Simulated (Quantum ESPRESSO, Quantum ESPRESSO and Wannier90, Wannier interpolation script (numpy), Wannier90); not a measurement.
# Strain and the Hall conductivities of MnRh

Aim: follow the Hall conductivities of MnRh as the cell is strained.

Program: Quantum ESPRESSO and Wannier90. Level of theory: PBE, plane waves, spinors with spin–orbit coupling; Wannier interpolation. Results are calculated unless marked as measured.

This is a report of a sequence of runs, with most program output left out.

**1. Starting point**

It takes space group P4/mmm (No. 123, tetragonal). Conventional cell: a = 2.779 Å, b = 2.779 Å, c = 3.560 Å, α = 90.00°, β = 90.00°, γ = 90.00°. Nearest to Mn lie 8 Rh at 2.65 Å and 4 Mn at 2.78 Å. Nearest to Rh lie 8 Mn at 2.65 Å and 4 Rh at 2.78 Å. Farther neighbours are not listed.

The cell is taken from the Crystallography Open Database. 

**2. The state with spin–orbit coupling, Quantum ESPRESSO**

Anomalous and spin Hall currents need spin–orbit coupling here, so the states are spinors from the start. The run fixes the density and the energy scale for the windows of the Wannier step. With the coupling on, the direction of the moments lowers the symmetry and decides which components may be finite.

Starting order: parallel moments, majority spin along (0.00, 0.00, 1.00).

Input file scf.in:

```
&control
  calculation = 'scf', prefix = 'w', outdir = './tmp', pseudo_dir = './pseudo'
/
&system
  ibrav = 0, nat = 2, ntyp = 2
  ecutwfc = 82
  occupations = 'smearing', smearing = 'fd', degauss = 0.003675
  nbnd = 55
  noncolin = .true., lspinorb = .true.
  starting_magnetization(1) = 0.350, angle1(1) = 0.0000, angle2(1) = 0.0000
/
&electrons
  conv_thr = 1e-09, mixing_beta = 0.4, mixing_mode = 'plain', electron_maxstep = 100
/
CELL_PARAMETERS angstrom
 2.77892965 0.00000000 0.00000000
 0.00000000 2.77892965 0.00000000
 0.00000000 0.00000000 3.56000000
ATOMIC_SPECIES
 Mn 1.0 Mn.upf
 Rh 1.0 Rh.upf
ATOMIC_POSITIONS crystal
 Mn 0.00000000 0.00000000 0.00000000
 Rh 0.50000000 0.50000000 0.50000000
K_POINTS automatic
 8 8 6 0 0 0
```

The run is started by

```sh
$ OMP_NUM_THREADS=1 mpirun -n 4 pw.x -nk 4 -in scf.in > scf.out
```

It took 70 s on 4 MPI ranks of Arm Neoverse V1, shared host.

Numbers from this step:

| Quantity | Value |
| --- | --- |
| Fermi energy | 19.14 eV |
| magnetization | 0, 0, 3.6 μB |
| absolute magnetization | 3.73 μB |

The run ends ferromagnetic, in the typed pattern.

**3. Non-self-consistent run**

This interface needs every point of a uniform mesh, without symmetry, and many empty states for the outer window.

Input file nscf.in:

```
&control
  calculation = 'nscf', prefix = 'w', outdir = './tmp', pseudo_dir = './pseudo', verbosity = 'low'
/
&system
  ibrav = 0, nat = 2, ntyp = 2
  ecutwfc = 82
  occupations = 'smearing', smearing = 'fd', degauss = 0.003675
  nbnd = 90
  noncolin = .true., lspinorb = .true.
  starting_magnetization(1) = 0.350, angle1(1) = 0.0000, angle2(1) = 0.0000
  nosym = .true., noinv = .true.
/
&electrons
  conv_thr = 1e-09, mixing_beta = 0.4, mixing_mode = 'plain', electron_maxstep = 100, diago_full_acc = .true.
/
CELL_PARAMETERS angstrom
 2.77892965 0.00000000 0.00000000
 0.00000000 2.77892965 0.00000000
 0.00000000 0.00000000 3.56000000
ATOMIC_SPECIES
 Mn 1.0 Mn.upf
 Rh 1.0 Rh.upf
ATOMIC_POSITIONS crystal
 Mn 0.00000000 0.00000000 0.00000000
 Rh 0.50000000 0.50000000 0.50000000
K_POINTS crystal
100
 0.0000000000 0.0000000000 0.0000000000 0.01000000
 0.0000000000 0.0000000000 0.2500000000 0.01000000
 0.0000000000 0.0000000000 0.5000000000 0.01000000
 ... (the rest of the uniform mesh)
```

The run is started by

```sh
$ OMP_NUM_THREADS=1 mpirun -n 4 pw.x -nk 4 -in nscf.in > nscf.out
```

Wall time 2.3 min (4 MPI ranks); 9.4 min of CPU time.

**4. Overlaps, projections and spin matrices**

Overlaps between neighbouring points give spreads and the position operator; the spin matrices serve the spin current.

Input file pw2wan.in:

```
&inputpp
  outdir = './tmp', prefix = 'w', seedname = 'w'
  write_mmn = .true., write_amn = .true., write_spn = .true., spn_formatted = .true.
/
```

The run is started by

```sh
$ OMP_NUM_THREADS=1 mpirun -n 4 pw2wannier90.x -in pw2wan.in > pw2wannier90.out
```

Wall time 34 s (4 MPI ranks).

**5. Wannier90**

The subspace is chosen for smoothness across the zone with the frozen states kept; with no localisation steps the functions are the projections of the trial orbitals on that subspace.

Input file w.win:

```
num_wann = 36
num_bands = 74
exclude_bands = 1-16
dis_win_max = 65.84
dis_froz_max = 22.14
dis_num_iter = 100
dis_conv_tol = 1e-7
dis_mix_ratio = 0.8
num_iter = 0
conv_tol = 1e-6
conv_window = 4
num_print_cycles = 50
guiding_centres = true
spinors = true
spn_formatted = true
write_u_matrices = true
begin projections
f=0.000000,0.000000,0.000000:s;p;d
f=0.500000,0.500000,0.500000:s;p;d
end projections
begin unit_cell_cart
ang
 2.77892965 0.00000000 0.00000000
 0.00000000 2.77892965 0.00000000
 0.00000000 0.00000000 3.56000000
end unit_cell_cart
begin atoms_frac
Mn 0.00000000 0.00000000 0.00000000
Rh 0.50000000 0.50000000 0.50000000
end atoms_frac
mp_grid = 5 5 4
begin kpoints
 0.0000000000 0.0000000000 0.0000000000
 0.0000000000 0.0000000000 0.2500000000
 0.0000000000 0.0000000000 0.5000000000
 ... (the rest of the uniform mesh)
end kpoints
```

The run is started by

```sh
$ OMP_NUM_THREADS=1 mpirun -n 4 wannier90.x w > wannier90.out
```

This step gave:

- gauge-invariant spread: 23.91 Å²
- diagonal spread: 3.20e-5 Å²
- off-diagonal spread: 18.18 Å²
- total spread: 42.09 Å²

Interpolated by postw90 (geninterp) along a path through the zone, the model misses the run's bands near the Fermi energy by 23 meV r.m.s. (189 meV at most).

**6. Interpolation on dense meshes**

The Berry curvature peaks sharply where spin–orbit coupling splits states near the Fermi energy, so the sum is repeated on finer meshes, and a temperature smooths the occupation step.

A script takes Wannier90's subspace and gauge as they are, with no iterations of its own, and reads the exact spin matrices. Pairs of states closer than 0.02 eV are damped in the spin and orbital sums (the key broadening serves the optics alone). Meshes are rounded to multiples of the Wannier mesh, and the results are averaged over the point group, which imposes its zeros and equalities. The key l_leaves_out drops the listed p shells from the orbital operator. Vectors are given as (σ_yz, σ_zx, σ_xy). The axis is that of the majority spin, which the programs print as a positive magnetization (up less down electrons); the magnetic moment of electrons points against their spin, so papers that count along it give the other sign.

Input file berry.in:

```
seed = w
model = wannier90
reduce_mesh = true
fermi_energy = 19.13813
temperature = 300
threads = 4
electrons = 16
moments = 0.000 0.000 3.372  -0.000 -0.000 0.147
meshes = 30 30 24  60 60 48  90 90 72
outer_window = 10.92 65.84
frozen_window = 10.92 22.14
l_leaves_out = 2 5  # p shells of the metals
broadening = 0.1
plane = -0.5 -0.5 -0.0  1 0 0  0 1 0
plane_points = 61
node_window = 0.2
node_mesh = 14
```

The run is started by

```sh
$ python berry.py berry.in
```

It took 1.7 min on 4 threads; peak memory 0.45 GiB; 5.6 min of CPU time.

The model follows the run's bands within 1.5 eV of the Fermi energy to 23 meV r.m.s. and 189 meV at worst, inside the 50 and 400 meV that were set as limits.

On the meshes from coarse to fine the Hall conductivity along the spin axis at 300 K reads -1196, -1179 and -1161 S/cm. The last step changes it by about 2 %, in the same direction as the step before and not much less, so it is still drifting.

On the meshes from coarse to fine the spin Hall component z:xy at 300 K reads 523, 501 and 502 (hbar/e) S/cm. The last step changes it by under 1 %, so at the Fermi energy the sum has settled for this model.

T = 300 K, mesh [90, 90, 72]. The anomalous Hall conductivity, xy by shift of the Fermi energy, zero at the neutral filling:

```csv
shift of the Fermi energy (eV),"anomalous Hall conductivity, xy (S/cm)"
-1.50,1186
-1.40,1430
-1.30,1045
-1.20,422
-1.10,170
-1.00,-253
-0.90,-370
-0.80,-500
-0.65,-1028
-0.55,-1320
-0.45,-1162
-0.35,-1228
-0.25,-1241
-0.15,-1135
-0.05,-1078
0.00,-1161
0.05,-1303
0.15,-1368
0.25,-1088
0.35,-990
0.45,-579
0.55,-491
0.65,-520
0.80,-631
0.90,-633
1.00,-447
1.10,-383
1.20,-279
1.30,-180
1.40,-75.2
1.50,-153
```

T = 300 K, mesh [90, 90, 72]. Spin Hall conductivity, z:xy against shift of the Fermi energy, zero at the neutral filling:

```
shift of the Fermi energy (eV)  spin Hall conductivity, z:xy ((hbar/e) S/cm)
                         -1.50                                          12.5
                         -1.40                                           9.4
                         -1.35                                         -66.6
                         -1.25                                         -81.7
                         -1.20                                         -25.5
                         -1.10                                         -36.6
                         -1.00                                          -177
                         -0.95                                          -193
                         -0.85                                          -178
                         -0.75                                          31.7
                         -0.70                                           190
                         -0.60                                           465
                         -0.55                                           515
                         -0.45                                           502
                         -0.35                                           438
                         -0.30                                           418
                         -0.20                                           370
                         -0.10                                           431
                         -0.05                                           470
                          0.00                                           502
                          0.05                                           534
                          0.10                                           542
                          0.20                                           498
                          0.30                                           412
                          0.35                                           389
                          0.45                                           339
                          0.55                                           229
                          0.60                                           199
                          0.70                                           152
                          0.75                                           128
                          0.85                                           191
                          0.95                                           178
                          1.00                                           157
                          1.10                                           126
                          1.20                                           115
                          1.25                                           107
                          1.35                                           160
                          1.40                                           203
                          1.50                                           258
```

**7. Self-consistent run, Quantum ESPRESSO**

The cell is changed (volume strain +0.060, counted from the unstrained cell), and the chain is run anew.

Starting order: parallel moments, majority spin along (0.00, 0.00, 1.00).

The cell differs from the one that the last finished run ended in (a 2.779 → 2.833 Å, b 2.779 → 2.833 Å, c 3.560 → 3.630 Å).

scf.in: that of step 2 with these lines changed.

```diff
@@ -15,5 +15,5 @@
 CELL_PARAMETERS angstrom
- 2.77892965 0.00000000 0.00000000
- 0.00000000 2.77892965 0.00000000
- 0.00000000 0.00000000 3.56000000
+ 2.83343230 0.00000000 0.00000000
+ 0.00000000 2.83343230 0.00000000
+ 0.00000000 0.00000000 3.62982165
 ATOMIC_SPECIES
@@ -25,2 +25,2 @@
 K_POINTS automatic
- 8 8 6 0 0 0
+ 7 7 6 0 0 0
```

The run is started by

```sh
$ OMP_NUM_THREADS=1 mpirun -n 4 pw.x -nk 4 -in scf.in > scf.out
```

Wall time 4 min (4 MPI ranks).

Read from the output:

| Property | Result |
| --- | --- |
| Fermi energy | 17.81 eV |
| magnetization | 0, 0, 3.69 μB |
| absolute magnetization | 3.87 μB |

The run ends ferromagnetic, in the typed pattern.

**8. Wannier90**

Wannier90 is run for this member, with no localisation steps.

w.win: that of step 5 with these lines changed.

```diff
@@ -3,4 +3,4 @@
 exclude_bands = 1-16
-dis_win_max = 65.84
-dis_froz_max = 22.14
+dis_win_max = 62.82
+dis_froz_max = 20.81
 dis_num_iter = 100
@@ -22,5 +22,5 @@
 ang
- 2.77892965 0.00000000 0.00000000
- 0.00000000 2.77892965 0.00000000
- 0.00000000 0.00000000 3.56000000
+ 2.83343230 0.00000000 0.00000000
+ 0.00000000 2.83343230 0.00000000
+ 0.00000000 0.00000000 3.62982165
 end unit_cell_cart
```

The run is started by

```sh
$ OMP_NUM_THREADS=1 mpirun -n 4 wannier90.x w > wannier90.out
```

Numbers from this step:

```yaml
gauge_invariant_spread: 24.39 Å²
diagonal_spread: 2.78e-5 Å²
off_diagonal_spread: 18.48 Å²
total_spread: 42.87 Å²
```

Interpolated by postw90 (geninterp) along a path through the zone, the model misses the run's bands near the Fermi energy by 19 meV r.m.s. (174 meV at most).

**9. Interpolation on dense meshes**

The same sums are made on Wannier90's model.

Input file berry.in:

```
seed = w
model = wannier90
reduce_mesh = true
fermi_energy = 17.81285
temperature = 300
threads = 4
electrons = 16
moments = -0.000 -0.000 3.530  0.000 -0.000 0.097
meshes = 25 25 20  60 60 48  90 90 72
outer_window = 9.92 62.82
frozen_window = 9.92 20.81
l_leaves_out = 2 5  # p shells of the metals
broadening = 0.1
plane = -0.5 -0.5 -0.0  1 0 0  0 1 0
plane_points = 61
node_window = 0.2
node_mesh = 14
```

The run is started by

```sh
$ python berry.py berry.in
```

Run time: 88 s. Hardware: 4 threads; peak memory 0.46 GiB; 5 min of CPU time.

Counting electrons on the dense mesh moves the Fermi energy by -24 meV from the typed one; the mesh and smearing of the self-consistent run and the miss of the model all enter. All sums of the script use the moved value.

The model follows the run's bands within 1.5 eV of the Fermi energy to 19 meV r.m.s. and 174 meV at worst, inside the 50 and 400 meV that were set as limits.

On the meshes from coarse to fine the Hall conductivity along the spin axis at 300 K reads -1630, -1653 and -1533 S/cm. The last step changes it by about 8 %.

On the meshes from coarse to fine the spin Hall component z:xy at 300 K reads 708, 639 and 613 (hbar/e) S/cm. The last step changes it by about 4 %.

**10. The other members**

The remaining members follow the same steps, on meshes that follow the cell. Their meshes and the values on the three meshes of the zone sum are listed; a run whose values don't stand shows the reason.

```
                 run  SCF mesh  Wannier mesh  finest sum  net moment (μB)  Hall value where the run is magnetic, else spin Hall, on the three meshes
 axial strain +0.040     8×8×6         5×5×4    90×90×72             3.24                                                        -1070, -1010, -1207
volume strain -0.060     8×8×6         5×5×4    90×90×72             3.29                                                        -1309, -1283, -1306
```

**11. The runs together**

| run | Hall conductivity along the spin axis (S/cm) | spin Hall conductivity ((hbar/e) S/cm) | miss along the path near the Fermi energy, r.m.s. (eV) |
| --- | --- | --- | --- |
| unstrained | -1161 | 502 | 0.0231 |
| volume strain +0.060 | -1533 | 613 | 0.0192 |
| axial strain +0.040 | -1207 | 272 | 0.0162 |
| volume strain -0.060 | -1306 | 398 | 0.0203 |

The runs together. Anomalous Hall conductivity against shift of the Fermi energy, zero at the neutral filling:

```
shift of the Fermi energy (eV)  unstrained (S/cm)  volume strain +0.060 (S/cm)  axial strain +0.040 (S/cm)  volume strain -0.060 (S/cm)
                          -1.4               1430                         1124                        1432                          707
                          -1.2                422                         1310                         342                          154
                          -1.0               -253                         40.3                        -159                         -407
                          -0.8               -500                         -384                        89.8                          233
                          -0.6              -1232                        -1207                        -626                         -640
                          -0.4              -1165                         -996                       -1196                        -1637
                          -0.2              -1213                         -987                       -1146                        -1558
                           0.0              -1161                        -1533                       -1207                        -1306
                           0.2              -1237                        -1022                       -1856                        -1399
                           0.4               -760                         -426                       -1071                        -1201
                           0.6               -518                         -399                        -793                        -1056
                           0.8               -631                         -410                        -396                         -405
                           1.0               -447                         -626                        -304                         -387
                           1.2               -279                         -346                        -171                         -335
                           1.4              -75.2                         -104                        -107                         -138
```

**12. Summary of results**

```json
{"Hall conductivity along the spin axis, unstrained": "-1161 S/cm", "Hall conductivity along the spin axis, volume strain +0.060": "-1533 S/cm", "Hall conductivity along the spin axis, axial strain +0.040": "-1207 S/cm, in doubt", "Hall conductivity along the spin axis, volume strain -0.060": "-1306 S/cm"}
```

The Hall conductivity along the spin axis spans -1533 to -1161, but some of these values are in doubt, so no trend is shown. Atoms moved with the cell and were not relaxed. In doubt for axial strain +0.040: the Hall value (not converged in the mesh). The net moments of the self-consistent runs, an atom, are 1.80 μB (unstrained), 1.84 μB (volume strain +0.060), 1.62 μB (axial strain +0.040) and 1.65 μB (volume strain -0.060). The last mesh step of the sums reaches 197 S/cm, and differences under that aren't resolved. 1 further run of the series didn't reach a zone sum or differed in other settings, and is left out. Axial strain changes the main axis by the stated share at fixed volume. Only the intrinsic part is computed; wherever there are carriers, scattering adds side-jump and skew parts of either sign. The typed magnetic state was kept; it was not shown to be the lowest, and a real sample may order otherwise.

[Logs and program files are shortened in this print: banners, set-up blocks, solver, clock and traceback lines can be left out without a mark of their own.]

[Logs are printed without paths, hosts, clocks, repeated set-up lines and the standing remarks that a program may print on its own settings, such as how far it seeks lower states.]

[Hosts, paths, dates, database ids (printed as entryN), source tags and the programs' standing remarks are cut or masked in the printed files.]

[Where a cell is said to come from a database of computed structures, the database is the Materials Project.]

[Lattice constants of own cells that a recipe calls measured were typed without a cited source.]

[This study's Quantum ESPRESSO runs used version 7.5.]
